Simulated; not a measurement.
# Charge state 0 of K_i (8-fold void) in KF (Fm-3m), part 2 of 3

Wanted: the geometry of K_i (8-fold void) at charge 0 in KF (Fm-3m), and the states that it brings. We take a cell of 54 host atoms with 1 K put in.

Plane-wave PAW DFT, PBEsol and HSE06; relaxation and single points of a defect supercell.

So far: The starting structure; Relaxing the atoms, PBEsol.

## Step 3: Geometry, HSE06

Level of this step: plane-wave PAW DFT, HSE06; relaxation of all atoms of a supercell; PAW set soft_1.

A change of functional changes the forces, most of all where a carrier localises, so the structure is relaxed again under HSE06.

The sampling is now the zone centre alone.

The input, q0_M1.hrelax/input.yaml:

```yaml
crystal:
  checkpoint: "../q0_M1.relax.run"
  host: checkpoint
basis:
  ecutwfc: 420
  xc_grid: 2
hamiltonian:
  xc: hse06
  pseudopotentials: { kind: paw, paw: { folder: soft_1 } }
kpoints:
  mp_grid: { grid: [1, 1, 1] }
magnetization:
  spin_polarized: true
  initial_magnetization: 1
  spin_locking: { lock_magnetization: hard }
scf:
  occupations: { method: fixed }
  max_iter: 60
output:
  forces: true
  charged_corrections:
    epsilon: 2.02
    static_epsilon: 6.21
    defect_position: [0.75, 0.75, 0.083333]
relax:
  f_tol: 0.03
  max_steps: 40
  escape_saddle: false
checkpoint:
  read: "../q0_M1.relax.run"
  write: "../q0_M1.hrelax.run"
  compress: false
  write_wavefunctions: true
  write_every: 100000
```

Command:

```bash
$ dft run input.yaml --threads 4 --pin off --max-ram 14131MiB --backend cpu --events-out ev --progress --plain --runs-dir out
```

Numbers of over 12 decimals in the logs are rounded to 6 here.

The log of the run:

```text
[...]
Warning: checkpoint.read: hamiltonian.xc differs: saved pbesol, current hse06; the SCF iterates under this deck's functional from the saved state
crystal.checkpoint: the structure is that of <dir>, a `relax` run, at its step 6: its result, under pbesol at a charge of 0 e; 55 atoms read, 0 with a starting moment; this deck's functional is hse06; crystal.structure_sha256 for this input is
exact exchange: scf.exx.singularity resolves to wigner_seitz, which cuts the screened interaction at the faces of the exchange supercell's Wigner-Seitz cell, so that each pair interacts once, at the shortest of its separations (the periodic images that this [...]
[...]
davidson cushion auto → on  (no smearing: the cushion is to keep the highest requested band from converging to the state above it; pin scf.eigensolver.cushion to override)
Crystal: 55 atoms, lattice volume = 1009.949 Å³
Basis set: ecut = 420 eV, 19795 PW (Γ), exchange–correlation on 160×160×160 points (8 copies of the dense FFT grid, shifted against one another)
Bands: 276, of which v1, the nominal top of the filled ones, is band 221 counted from 1 (220 counted from 0)
Symmetry: 1 space group operations
[...]
k-points: 1
[...]
Starting moments: Σ|m| = 1 μB on 55 of 55 sites; this step starts from the density that it was given
[...]
iter 1 solved again at ethr=2.78e-4 eV; its pass at ethr=1.00e-1 eV (dr2=1.23e0 eV) is discarded
[...]
SCF iter   9: F=-64951.220979 eV  HF=-64951.220979 eV  |F-HF|=5.83e-9  |Δ(HF+E_count)|=   2.89e-8  Δρ=6.48e-7 (↑6.36e-7 ↓6.48e-7)  dr2=9.34e-9  dr2_m=1.02e-9  M=1.000 μB ∫|m|=1.010 μB  ethr=2.51e-11  ⟨swp⟩=4.0  Hψ=1526  notcnv=0
SCF 1 converged in 9 iterations: F = -64951.220979 eV  dr2 = 9.34e-9
[...]
Exchange kernel: α = 0.2500, screened, ω = 0.2079 Å⁻¹, Wigner–Seitz truncation, v(0) = 920.7640 eV·Å³, q-mesh 1×1×1, nearest image of the exchange supercell L = 11.26 Å, pair-density grid 45×45×45, without the augmentation charges, whose exchange is taken in [...]
Frozen-core exchange: fock
[...]
SCF iter   1: F=—  HF=-64970.863837 eV  |F-HF|=—  |Δ(HF+E_count)|=         —  Δρ=3.71e-3 (↑3.69e-3 ↓3.71e-3)  dr2=6.61e-1  dr2_m=8.62e-6  M=1.000 μB ∫|m|=1.015 μB  β_m=0.30  ethr=7.56e-5  ⟨swp⟩=5.0  Hψ=3053  notcnv=0
eigensolver tolerance schedule calibrated: the retry pair's looser diagonalisation under-reported the residual by θ = 0.48 (0.15/decade); [...]
SCF iter   2: F=—  HF=-64970.775524 eV  |F-HF|=—  |Δ(HF+E_count)|=   8.83e-2  Δρ=1.98e-3 (↑1.97e-3 ↓1.98e-3)  dr2=1.63e-1  dr2_m=3.01e-6  M=1.000 μB ∫|m|=1.014 μB  β_m=0.41  ethr=6.14e-5  ⟨swp⟩=3.0  Hψ=1413  notcnv=0
[...]
SCF iter   7: F=-64970.730414 eV  HF=-64970.730422 eV  |F-HF|=8.55e-6  |Δ(HF+E_count)|=   4.99e-5  Δρ=1.82e-5 (↑1.82e-5 ↓1.66e-5)  dr2=1.04e-5  dr2_m=8.64e-9  M=1.000 μB ∫|m|=1.013 μB  ethr=2.44e-8  ⟨swp⟩=6.0  Hψ=1642  notcnv=0
SCF 2 stopped early in 7 iterations: F = -64970.730414 eV  dr2 = 1.04e-5
  Residual-converged pass: ⟨swp⟩=3.0  Hψ=1545  notcnv=0  max |occ|·‖R‖ = 6.1e-6 eV (tolerance 6.7e-6 eV)  dr2=1.04e-5  dr2_m=9.10e-9  dr2_onsite=3.93e-7  max |Δocc| = 0.0e0
hybrid outer 1: dexx = +1.054e-1 eV, tail = 1.65e-4 eV
SCF iter   1: F=—  HF=-64970.731684 eV  |F-HF|=—  |Δ(HF+E_count)|=         —  Δρ=1.94e-5 (↑1.94e-5 ↓1.92e-5)  dr2=5.53e-6  dr2_m=1.61e-9  M=1.000 μB ∫|m|=1.013 μB  β_m=0.30  ethr=1.87e-7  ⟨swp⟩=6.5  Hψ=1412  notcnv=0
[...]
SCF iter   5: F=-64970.731685 eV  HF=-64970.731685 eV  |F-HF|=4.96e-8  |Δ(HF+E_count)|=   5.59e-8  Δρ=1.48e-6 (↑1.48e-6 ↓1.42e-6)  dr2=5.65e-8  dr2_m=9.19e-12  M=1.000 μB ∫|m|=1.013 μB  ethr=5.26e-11  ⟨swp⟩=8.0  Hψ=1276  notcnv=0  defer=4
SCF 3 converged in 5 iterations: F = -64970.731685 eV  dr2 = 5.65e-8
[...]
hybrid outer 2: dexx = +1.957e-6 eV, tail = 1.62e-7 eV, Δε = 1.14e-3 eV (about 3.85e-5 eV left of the loop's levels), ΔF = 1.08e-3 eV/Å (tail 2.48e-4)
WARN: the filled states extend beyond the cell (their overlap across the Brillouin zone is 0.083, against 0 in a metal and nearly 1 for localised states). With one k-point a hybrid's gap, moments and forces can then be wrong. [...]
this state was not tested for a lower state beside it, because the functional holds exact exchange (a hybrid, or Hartree-Fock), whose exchange loop this test does not read (fock_operator); [...]
relax step   1: F+E_penalty+E_count = -64970.73168581 eV  Δ(F+E_penalty+E_count) = +0.000e0 eV  max|allowed force component| = 1.382e-2 eV/Å  Δτ_max = 0.0000 Å  (21 SCF iters, accepted)
hybrid SCF converged: 2 outer / 12 inner (+9 warm-up), last move |dexx| = 1.96e-6 eV, tail = 1.62e-7 eV
Magnetization: 1.0000 μB (221.0000 up, 220.0000 down)
Absolute magnetization: 1.0160 μB (∫|ρ↑−ρ↓|, with the PAW one-centre terms)
[...]
Per-site moments (μB) at R_I (Å): [(0.00370581, 1.079521), (0.00289303, 1.080443), (0.00339245, 1.098958), [... 52 left out ...]
Free energy (F): -64970.731686 eV
[...]
Internal energy: -64970.731686 eV  (E = F + TS)
E sigma→0 (E₀):  -64970.731686 eV
Fermi energy:    8.230253 (↑ 8.230253, ↓ 0.277535) eV
[...]
--- Forces (eV/Å), atoms counted from 1 ---
  atom   1  K      0.00015387    -0.00017148     0.00360179
  atom   2  F      0.00236883     0.00285764     0.00150376
  [... 10 atoms left out ...]
  atom  13  K      0.00964954    -0.00818965    -0.00865876
  [... 18 atoms left out ...]
  atom  32  F      0.01218731    -0.00329461    -0.00338903
  [... 4 atoms left out ...]
  atom  37  K     -0.00908739     0.00957590    -0.00905971
  [... 6 atoms left out ...]
  atom  44  F     -0.00403200     0.01324358    -0.00418820
  [... 4 atoms left out ...]
  atom  49  K      0.00655179     0.00632344     0.00556720
  atom  50  F      0.00854246     0.00955778     0.00939214
  atom  51  K     -0.00935229    -0.00946433     0.00999129
  [... 2 atoms left out ...]
  atom  54  F     -0.00466701    -0.00479464     0.01382447
  atom  55  K     -0.00307148    -0.00481332    -0.00608568
  max |Σ_I F_I| component: 6.81e-5 eV/Å
--- Band table (eV) ---
[...]
guard bands above this table: 26 of the run's 276 bands. The solve was not asked for them (output.publish_guard_bands: true or output.eigenvalues: true publishes all)
--- Relaxed structure (1 steps of the walk, 1 accepted, 0 SCFs on fresh bases) ---
  F+E_penalty+E_count = -64970.73168581 eV   max|allowed force component| = 1.382e-2 eV/Å
  atoms:
    - { symbol: K, position: [0.002242, 0.001630, -0.000662] }
    - { symbol: F, position: [0.167347, 0.166798, 0.166015] }
    [... 10 atoms left out ...]
    - { symbol: K, position: [0.054346, 0.647993, -0.018183] }
    [... 18 atoms left out ...]
    - { symbol: F, position: [0.492110, 0.835278, 0.169107] }
    [... 4 atoms left out ...]
    - { symbol: K, position: [0.648578, 0.053831, -0.018086] }
    [... 6 atoms left out ...]
    - { symbol: F, position: [0.835839, 0.491605, 0.169004] }
    [... 4 atoms left out ...]
    - { symbol: K, position: [0.649091, 0.648444, -0.017771] }
    - { symbol: F, position: [0.836193, 0.835799, 0.169632] }
    - { symbol: K, position: [0.648580, 0.648010, 0.387737] }
    [... 2 atoms left out ...]
    - { symbol: F, position: [0.835822, 0.835106, 0.825520] }
    - { symbol: K, position: [0.750334, 0.749808, 0.083709] }
```

The job ended after 3.5 min (4 threads of Arm Neoverse V2, shared host; peak memory 2.8 GiB; 13 min of CPU time).

No atom moved by 0.005 Å in the relaxation.

The largest force component ends at 0.0138 eV/Å, within the tolerance of 0.03 eV/Å.

(Part 2 of 3 ends here.)

[Logs are printed without paths, hosts, clocks, repeated set-up lines and the standing remarks that a program may print on its own settings, such as how far it seeks lower states.]

[Hosts, paths, dates, database ids (printed as entryN), source tags and the programs' standing remarks are cut or masked in the printed files.]

[A defect's name tells the site on which it was built; relaxed atoms can leave that site.]

[For some hosts the program warned that the k-mesh of the response run may be too coarse for force constants and the static dielectric constant; such warnings are not shown here.]
